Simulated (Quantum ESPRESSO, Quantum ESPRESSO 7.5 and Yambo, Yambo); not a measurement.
# TlCl (Pm-3m): Bethe-Salpeter spectra with Yambo

Aim: the absorption spectrum of TlCl (Pm-3m) with electron-hole interaction, and what each part of the kernel does.

Calculated with Quantum ESPRESSO 7.5 and Yambo 5.3.0; PBE and many-body steps on it, plane waves.

The database entry behind the starting cell differs from later determinations by our own check (0.1 to 0.3 % short, probably kX units), so it need not match the best structure at ambient conditions.

## Step 1: The starting structure

Symmetry: Pm-3m, No. 221, cubic system. Conventional cell: a = 3.834 Å, b = 3.834 Å, c = 3.834 Å, α = 90.00°, β = 90.00°, γ = 90.00°. Nearest to Tl lie 8 Cl at 3.32 Å. Nearest to Cl lie 8 Tl at 3.32 Å. Farther neighbours and most contacts between anions are not listed.

The cell and positions come from the Crystallography Open Database and are kept as given unless a step says otherwise. Spin-orbit coupling is left out unless a step names it.

## Step 2: Empty states on the mesh, 4×4×4 mesh, 141 bands

This step: Quantum ESPRESSO 7.5; DFT, PBE, plane waves, norm-conserving pseudopotentials.

The sums over transitions need many empty states on a uniform mesh; this step solves for them.

Input file pw.in:

```
&control
  calculation = 'nscf'
  prefix = 'x'
  outdir = 'o'
  pseudo_dir = 'pseudo'
/
&system
  ibrav = 0
  nat = 2
  ntyp = 2
  ecutwfc = 76.0
  nbnd = 141
  force_symmorphic = .true.
/
&electrons
  conv_thr = 1e-9
  electron_maxstep = 80
  diago_full_acc = .true.
  diago_thr_init = 5e-6
/
ATOMIC_SPECIES
  Tl 204.38 Tl.upf
  Cl 35.45 Cl.upf
CELL_PARAMETERS angstrom
  3.8340000000 0.0000000000 0.0000000000
  0.0000000000 3.8340000000 0.0000000000
  0.0000000000 0.0000000000 3.8340000000
ATOMIC_POSITIONS crystal
  Tl 0.0000000000 0.0000000000 0.0000000000
  Cl 0.5000000000 0.5000000000 0.5000000000
K_POINTS automatic
  4 4 4 0 0 0
```

Command:

```console
OMP_NUM_THREADS=1 mpirun -n 4 pw.x -nk 4 -in pw.in > pw.out
```

The program printed:

```text
Program PWSCF v.7.5 starts

     This program is part of the open-source Quantum ESPRESSO suite
     for quantum simulation of materials; please cite
         "P. Giannozzi et al., J. Phys.:Condens. Matter 21 395502 (2009);
         "P. Giannozzi et al., J. Phys.:Condens. Matter 29 465901 (2017);
         "P. Giannozzi et al., J. Chem. Phys. 152 154105 (2020);
     in publications or presentations arising from this work. More details at

     Atomic positions and unit cell read from directory:
     o/x.save/

     Message from routine setup:
[...]
59.4210  60.1435  60.6623  62.8326  62.8326  63.0676  64.2387  65.0906
     [... 6 further rows ...]
    94.8434  95.7425  95.7425  95.8042  96.0922  97.4947  97.4947  97.6325
    98.0623  99.5585  99.6737 100.4702 100.6178

          k = 0.0000 0.2500 0.2500 (  4246 PWs)   bands (ev):

     [... further k-points ...]

     highest occupied, lowest unoccupied level (ev):     6.6329    8.7169

     XML data file, pseudopotentials, collected wavefunctions

=------------------------------------------------------------------------------=
   JOB DONE.
=------------------------------------------------------------------------------=
```

Run time: 14 s. Hardware: 4 MPI ranks of Arm Neoverse V2, shared host; peak memory 0.39 GiB; 54 s of CPU time.

This step gave:

- gap: 2.084 eV
- k of the valence top: 0, 0, -0.5
- k of the conduction bottom: 0, 0, -0.5
- least direct gap: 2.084 eV
- k points computed: 10
- lowest point of the top converged band, above the valence top: 87.0231 eV

On this mesh the gap is 2.084 eV.

The density comes from a self-consistent run that is not shown.

## Step 3: Conversion and set-up

This step: Yambo 5.3.0; conversion and set-up on PBE, plane waves, norm-conserving pseudopotentials.

The states are converted to the many-body program's format and the q mesh is built.

Command:

```console
(cd o/x.save; p2y > p2y.log; mv SAVE ../..); yambo > setup.log
```

The program printed:

```text
 Yambo, version 5.3.0

 [02] CORE Variables Setup
 =========================

  [02.01] Unit cells
  ==================

  Cell kind             :  CUB
  Atoms in the cell     :  Tl  Cl
  number of Tl atoms    :  1
  number of Cl atoms    :  1

  List of atomic masses
  Mass of Tl    :  204.3800
  Mass of Cl    :  35.45000

  List of atomic coordinates    : [cc]
  Tl1       :  0.000000  0.000000  0.000000  order 1
  Cl1       :  3.622605  3.622605  3.622605  order 2

  Alat factors          :  7.245210  7.245210  7.245210 [a.u.]
  Direct lattice volume :  380.3233 [a.u.]
[...]
IBZ Q-points                                      :  10
 BZ  Q-points                                      :   64

 K/Q-points units:
 rlu = crystal or reduced units; cc = cartesian coordinates; iku = interal k-units

 Q [ 1]         [rlu]:  0.000000  0.000000  0.000000
 Q [ 2]         [rlu]:  0.000000  0.000000  0.250000
 Q [ 3]         [rlu]:  0.000000  0.000000 -0.500000
[...]
Q [ 8]         [rlu]:  0.250000  0.250000 -0.500000
 Q [ 9]         [rlu]:  0.250000 -0.500000 -0.500000
 Q [10]         [rlu]: -0.500000 -0.500000 -0.500000

  [03.01] X indexes
  =================

   [03.01.01] Sigma indexes
   ========================

 [06] Game Over & Game summary
```

## Step 4: Screening and self-energy, 4×4×4 mesh, 141 bands, screening to 197.3 eV

G0W0 replaces the xc potential by the self-energy, built once from these orbitals. Only a window of levels is corrected, while the sums run over the empty bands that the input names.

This step: G0W0 on PBE, plane waves, norm-conserving pseudopotentials.

Input file gw1.in:

```
HF_and_locXC
gw0
dyson
ppa
em1d
rim_cut
RandQpts= 1000000
RandGvec= 1 RL
EXXRLvcs= 76 Ry
VXCRLvcs= 304 Ry
Chimod= "HARTREE"
% BndsRnXp
 1 | 141 |
%
NGsBlkXp= 14.5 Ry
% LongDrXp
 1 | 1 | 1 |
%
% GbndRnge
 1 | 141 |
%
DysSolver= "n"
ExtendOut
PPAPntXp= 27.21138 eV
% QPkrange
 1 | 10 | 11 | 20 |
%
```

Command:

```console
OMP_NUM_THREADS=1 mpirun -n 4 yambo -F gw1.in -J gw1 -C gw1 > gw1.log
```

The program printed:

```text
 Yambo, version 5.3.0

 [02] CORE Variables Setup
 =========================

  [... cell, symmetries and grids as in the set-up ...]

  [02.05] Energies & Occupations
  ==============================

  [X] === General ===
  [X] Electronic Temperature                        :  0.000000  0.000000 [eV K]
  [X] Bosonic    Temperature                        :  0.000000  0.000000 [eV K]
  [X] Finite Temperature mode                       : no
  [X] El. density                                   :  0.49682E+24 [cm-3]
[...]
Sx RL components                                 :   4385

   QP @ state[ 1 ] K range                          :   1  10
   QP @ state[ 1 ] b range                          :  11  20
   GF energies kind                                 : Perdew, Burke & Ernzerhof(X)+Perdew, Burke & Ernzerhof(C)
   GF WF`s kind                                     : Perdew, Burke & Ernzerhof(X)+Perdew, Burke & Ernzerhof(C)
   Xs energies kind                                 : Perdew, Burke & Ernzerhof(X)+Perdew, Burke & Ernzerhof(C)
   Xs WF`s kind                                     : Perdew, Burke & Ernzerhof(X)+Perdew, Burke & Ernzerhof(C)

 [11] Game Over & Game summary
```

This step gave:

| Quantity | Value |
| --- | --- |
| G0W0 gap on the mesh | 3.332 eV |
| starting gap on the mesh | 2.084 eV |
| k of the valence top | 0, 0, -0.5 |
| k of the conduction bottom | 0, 0, -0.5 |
| least direct G0W0 gap on the computed points | 3.332 eV |

The gap on the mesh goes from 2.08 eV to 3.33 eV, a correction of +1.25 eV.

The gap opens by 1.248 eV; the next steps shift the empty bands rigidly by 1.248 eV.

## Step 5: Excitons

Light makes an electron and a hole together. The Bethe-Salpeter equation adds their screened attraction and their exchange, in a window of bands around the gap.

This step: Bethe-Salpeter equation on PBE with a scissors shift, plane waves, norm-conserving pseudopotentials.

Input file bse3.in:

```
optics
bss
bse
em1s
dipoles
rim_cut
RandQpts= 1000000
RandGvec= 1 RL
Chimod= "HARTREE"
BSKmod= "SEX"
BSEmod= "resonant"
BSSmod= "d"
BSENGexx= 30 Ry
BSENGBlk= 6 Ry
% BSEQptR
 1 | 1 |
%
% BSEBands
 11 | 20 |
%
% BEnRange
 0 | 8 | eV
%
% BDmRange
 0.1 | 0.1 | eV
%
BEnSteps= 161
% BLongDir
 1 | 0 | 0 |
%
% BndsRnXs
 1 | 73 |
%
NGsBlkXs= 6 Ry
% LongDrXs
 1 | 1 | 1 |
%
% KfnQP_E
 1.248 | 1.0 | 1.0 |
%
WRbsWF
```

Command:

```console
OMP_NUM_THREADS=1 mpirun -n 4 yambo -F bse3.in -J bse3 -C bse3 > bse3.log
```

The program printed:

```text
 Yambo, version 5.3.0

 [02] CORE Variables Setup
 =========================

  [... cell, symmetries and grids as in the set-up ...]

  [02.05] Energies & Occupations
  ==============================

  [X] === General ===
  [X] Electronic Temperature                        :  0.000000  0.000000 [eV K]
  [X] Bosonic    Temperature                        :  0.000000  0.000000 [eV K]
  [X] Finite Temperature mode                       : no
  [X] El. density                                   :  0.49682E+24 [cm-3]
  [X] Fermi Level                                   :  6.632925 [eV]

  [X] === Gaps and Widths ===
  [X] Conduction Band Min                           :  2.083927 [eV]
  [X] Valence Band Max                              :  0.000000 [eV]
  [X] Filled Bands                                  :  14
  [X] Empty Bands                                   :   15  141
  [X] Direct Gap                                    :  2.083927 [eV]
  [X] Direct Gap localized at k                     :  3
  [X] Indirect Gap                                  :  2.083927 [eV]
  [X] Indirect Gap between kpts                     :  3  3
  [X] Last valence band width                       :  2.015372 [eV]
  [X] 1st conduction band width                     :  5.716830 [eV]

 [03] Transferred momenta grid and indexing
 ==========================================

 [BZ sampling] Q-grid is User defined and/or read from the database

 IBZ Q-points                                      :  10
 BZ  Q-points                                      :   64

 K/Q-points units:
 rlu = crystal or reduced units; cc = cartesian coordinates; iku = interal k-units

 Q [ 1]         [rlu]:  0.000000  0.000000  0.000000
 Q [ 2]         [rlu]:  0.000000  0.000000  0.250000
 Q [ 3]         [rlu]:  0.000000  0.000000 -0.500000
 Q [ 4]         [rlu]:  0.000000  0.250000  0.250000
 Q [ 5]         [rlu]:  0.000000  0.250000 -0.500000
 Q [ 6]         [rlu]:  0.000000 -0.500000 -0.500000
 Q [ 7]         [rlu]:  0.250000  0.250000  0.250000
 Q [ 8]         [rlu]:  0.250000  0.250000 -0.500000
 Q [ 9]         [rlu]:  0.250000 -0.500000 -0.500000
 Q [10]         [rlu]: -0.500000 -0.500000 -0.500000

  [03.01] X + BSE indexes
  =======================

   [03.01.01] Sigma indexes
   ========================

 [04] Coloumb potential Random Integration (RIM)
 ===============================================

  [04.01] RIM initialization
  ==========================

  * Diagonal components only detected *

  8 x (sBL volume)        :  0.081526 [a.u.]
  sBZ random points       :  1000000
  Points outside the sBZ  :   7992674
  RL volume               :  0.652209 [a.u.]
  Integrated volume       :  0.652807 [a.u.]

  [04.02] RIM integrals
  =====================

  Gamma point sphere radius             :  0.078653 [a.u.]
  Points outside the sphere             :   799758
  [Int_sBZ(q=0) 1/q^2]*(Vol_sBZ)^(-1/3) =:  7.677921
                                 should be <:  7.795600

  Summary of Coulomb integrals for non-metallic bands |Q|[au] RIM/Bare

  Q [1] 0.100000E-4 0.984904 * Q [2] 0.216805 1.050352
  Q [4] 0.306608 1.048056 * Q [7] 0.375517 1.034451
  Q [3] 0.433610 1.019613 * Q [5] 0.484790 1.017752
  Q [8] 0.531061 1.015471 * Q [6] 0.613217 1.012155
  Q [9] 0.650414 1.010963 * Q [10] 0.751034 1.008585

 [WARNING] [Xs] User bands 1-73 break level degeneracy

 [05] External/Internal QP corrections
 =====================================

 [QP_apply] Action to be applied: USER defined scissor

  [05.01]  QP corrections report
  ==============================

  [K+QP] === General ===
  [K+QP] Electronic Temperature                     :  0.000000  0.000000 [eV K]
  [K+QP] Bosonic    Temperature                     :  0.000000  0.000000 [eV K]
  [K+QP] Finite Temperature mode                    : no
  [K+QP] El. density                                :  0.49682E+24 [cm-3]
  [K+QP] Fermi Level                                :  0.000000 [eV]

  [K+QP] === Gaps and Widths ===
[...]
[K+QP] Valence Band Max                           :  0.000000 [eV]
  [K+QP] Filled Bands                               :  14
  [K+QP] Empty Bands                                :   15  141
  [K+QP] Direct Gap                                 :  3.331927 [eV]
  [K+QP] Direct Gap localized at k                  :  3
  [K+QP] Indirect Gap                               :  3.331927 [eV]
  [K+QP] Indirect Gap between kpts                  :  3  3
  [K+QP] Last valence band width                    :  2.015372 [eV]
  [K+QP] 1st conduction band width                  :  5.716830 [eV]

  [coarse-grid] Minimum Bare Gap        [ev]:  2.083927
  [coarse-grid] Minimum Gap Correction  [ev]:  1.248000

  Eqp @ K [ 1]
  -125.2421  -70.3484  -70.3484  -70.3484  -13.7799   -9.9409   -9.9409   -9.6967
  -9.696657 -9.696657 -4.557749 -1.525193 -1.525193 -1.525193  9.048757  9.048757
    9.07018   9.07018   9.07018  13.77127  15.16151  15.16151  15.16151  17.82485
   17.82485  17.82485  18.08674  18.08674  22.85655  22.85655  22.85655  24.16994
  Eqp @ K [ 2]
  -125.2419  -70.3487  -70.3484  -70.3484  -13.6584   -9.9337   -9.8542   -9.7373
  -9.737340 -9.692923 -5.023667 -1.318133 -1.318133 -1.018124  5.688913  8.431406
[...]
Eqp @ K [ 3]
[...]
Eqp @ K [ 4]
[...]
Eqp @ K [ 5]
[...]
Eqp @ K [ 6]
[...]
Eqp @ K [ 7]
[...]
Eqp @ K [ 8]
[...]
Eqp @ K [ 9]
[...]
-9.626339 -9.626339 -2.160959 -2.015372 -2.015372 -2.015372  3.789982  3.789982
    3.78998  14.08735  14.08735  14.08735  17.71092  17.71092  18.26352  18.54653
   18.54653  18.54653  23.07981  23.07981  23.07981  24.39529  24.39529  24.39529

 [06] Dipoles
 ============

  [06.01] Setup: observables and procedures
  =========================================

  [WARNING] [r,Vnl^pseudo] included in position and velocity dipoles.

  [WARNING] In case H contains other non local terms, these are neglected

 [07] Static Dielectric Matrix
 =============================

 [WR./bse3//ndb.em1s]------------------------------------------------------------
  Brillouin Zone Q/K grids (IBZ/BZ)                :   10   64   10   64
  RL vectors                                       :   5377 [WF]
  Coulomb cutoff potential                         : none
  Electronic Temperature                           :  0.000000 [K]
  Bosonic    Temperature                           :  0.000000 [K]
  Static diel. fun.  energies                      : Perdew, Burke & Ernzerhof(X)+Perdew, Burke & Ernzerhof(C)
  wavefunctions                                    : Perdew, Burke & Ernzerhof(X)+Perdew, Burke & Ernzerhof(C)
  Global Gauge                                     : length
  X matrix size                                    :   93
  X band range                                     :    1   73
  X e/h energy range                               : -1.000000 -1.000000 [eV]
  X Time ordering                                  : T
  X Hxc Kernel                                     : HARTREE
  X Drude frequency                                :  0.000000  0.000000
  X poles                                          :  100.0000 [o/o]
  RL vectors in the sum                            :   5377
  [r,Vnl] included                                 : yes
  Field direction                                  :  0.577350E-5  0.577350E-5  0.577350E-5
  BZ energy Double Grid                            : no
  BZ energy DbGd points                            : 0
  BZ Q point size factor                           : -1.000000
  X Optical Averaged directions                    : none

 [08] Bethe Salpeter Equation driver
 ===================================

  [08.01] Bethe Salpeter Equation @q1
  ===================================

   [08.01.01] Transition pre-analysis @q1
   ======================================

   [08.01.02] Transition Groups build-up @q1
   =========================================

   [BSK] Transition groups (total):  20
   [BSK] Size (resonant):  1536
   [BSK]         (total):  1536
   [BSK] N. of matrices :  1

   [08.01.03] Loading Dipoles @q1
   ==============================

   [08.01.04] Independent Particles properties @q1
   ===============================================

   ==========================================================

   [BSE] Exchange components :  1045
   [BSE] Correlation components :    93   365

    [08.01.05.01] Screened interaction header I/O
    =============================================

    [08.01.05.02] Main kernel loop
    ==============================

    [08.01.05.03] Wave-Function Phases
    ==================================

    [BSE] WF phases found       :  41.89583 [o/o]

   [08.01.06] BSE solver(s) @q1
   ============================

   [08.01.07] Diago Solver @q1
   ===========================

 [11] Game Over & Game summary
```

Numbers from this step:

- transitions in the window: 1536
- direct gap of the transition levels: 3.332 eV
- lowest state: 2.926 eV
- first strong exciton (over a fiftieth of the strongest listed): 2.926 eV
- binding of the lowest state below the direct gap: 0.4063 eV
- Coulomb term of one mesh cell: 0.4819 eV

The binding is 0.84 times the screened Coulomb term of one mesh cell (0.48 eV), so it is not shown settled.

The lowest state lies at 2.926 eV, 0.406 eV under the direct gap.

Lines within 3 meV are set at the lowest of them, and the highest group, which the list may cut short, is left out. Lines of the exciton spectrum (strongest = 100):

| position (eV) | lines merged | strength, relative |
| --- | --- | --- |
| 2.926 | 3 | 28 |
| 3.981 | 3 | 31 |
| 4.017 | 3 | 0.0 |
| 5.178 | 3 | 100 |
| 5.309 | 6 | 0.0 |
| 5.352 | 3 | 9.4 |

The ε₂ has structure finer than the step of the table below, so its rows give means over 0.25 eV, whole bins alone (the curve runs from 0 to 8 eV). Peaks (eV: height): BSE 2.950: 9.45, 4.000: 10.9, 5.200: 35.2, 6.050: 15.4, 7.200: 6.99; no electron-hole interaction 3.350: 7.19, 4.450: 6.25, 5.850: 21.3, 6.550: 22.2, 7.800: 9.93.

Field along x; broadening 0.1 eV; transition window only. Limits: finite bands, cutoff and mesh; no spin-orbit coupling; coarse k mesh; exciton not shown settled in the k mesh. The ε₂ by photon energy; means over each step:

| photon energy (eV) | BSE | no electron-hole interaction |
| --- | --- | --- |
| 0.25 | 0.0518 | 0.0349 |
| 0.50 | 0.0589 | 0.0387 |
| 0.75 | 0.0678 | 0.0433 |
| 1.00 | 0.0792 | 0.0489 |
| 1.25 | 0.0947 | 0.0560 |
| 1.50 | 0.117 | 0.0653 |
| 1.75 | 0.150 | 0.0779 |
| 2.00 | 0.208 | 0.0962 |
| 2.25 | 0.330 | 0.125 |
| 2.50 | 0.701 | 0.179 |
| 2.75 | 3.34 | 0.306 |
| 3.00 | 6.24 | 0.807 |
| 3.25 | 1.35 | 4.47 |
| 3.50 | 0.987 | 2.68 |
| 3.75 | 2.59 | 0.695 |
| 4.00 | 7.96 | 0.676 |
| 4.25 | 2.23 | 2.31 |
| 4.50 | 1.45 | 4.17 |
| 4.75 | 2.57 | 1.02 |
| 5.00 | 11.9 | 0.758 |
| 5.25 | 25.4 | 1.11 |
| 5.50 | 9.85 | 2.93 |
| 5.75 | 6.34 | 14.6 |
| 6.00 | 12.6 | 10.3 |
| 6.25 | 6.08 | 6.55 |
| 6.50 | 3.25 | 16.0 |
| 6.75 | 2.91 | 11.1 |
| 7.00 | 3.23 | 6.28 |
| 7.25 | 6.04 | 4.57 |
| 7.50 | 3.00 | 4.03 |
| 7.75 | 1.65 | 8.44 |

(Continued in part 2 of 3.)

[Paths, hosts, dates, memory and timing lines, banners, echoed tables and standing remarks are left out of the program output.]

[Logs are printed without paths, hosts, clocks, repeated set-up lines and the standing remarks that a program may print on its own settings, such as how far it seeks lower states.]

[Runs of the session that timed out or met a known fault of the program may be left out.]

[Hosts, paths, dates, database ids (printed as entryN), source tags and the programs' standing remarks are cut or masked in the printed files.]
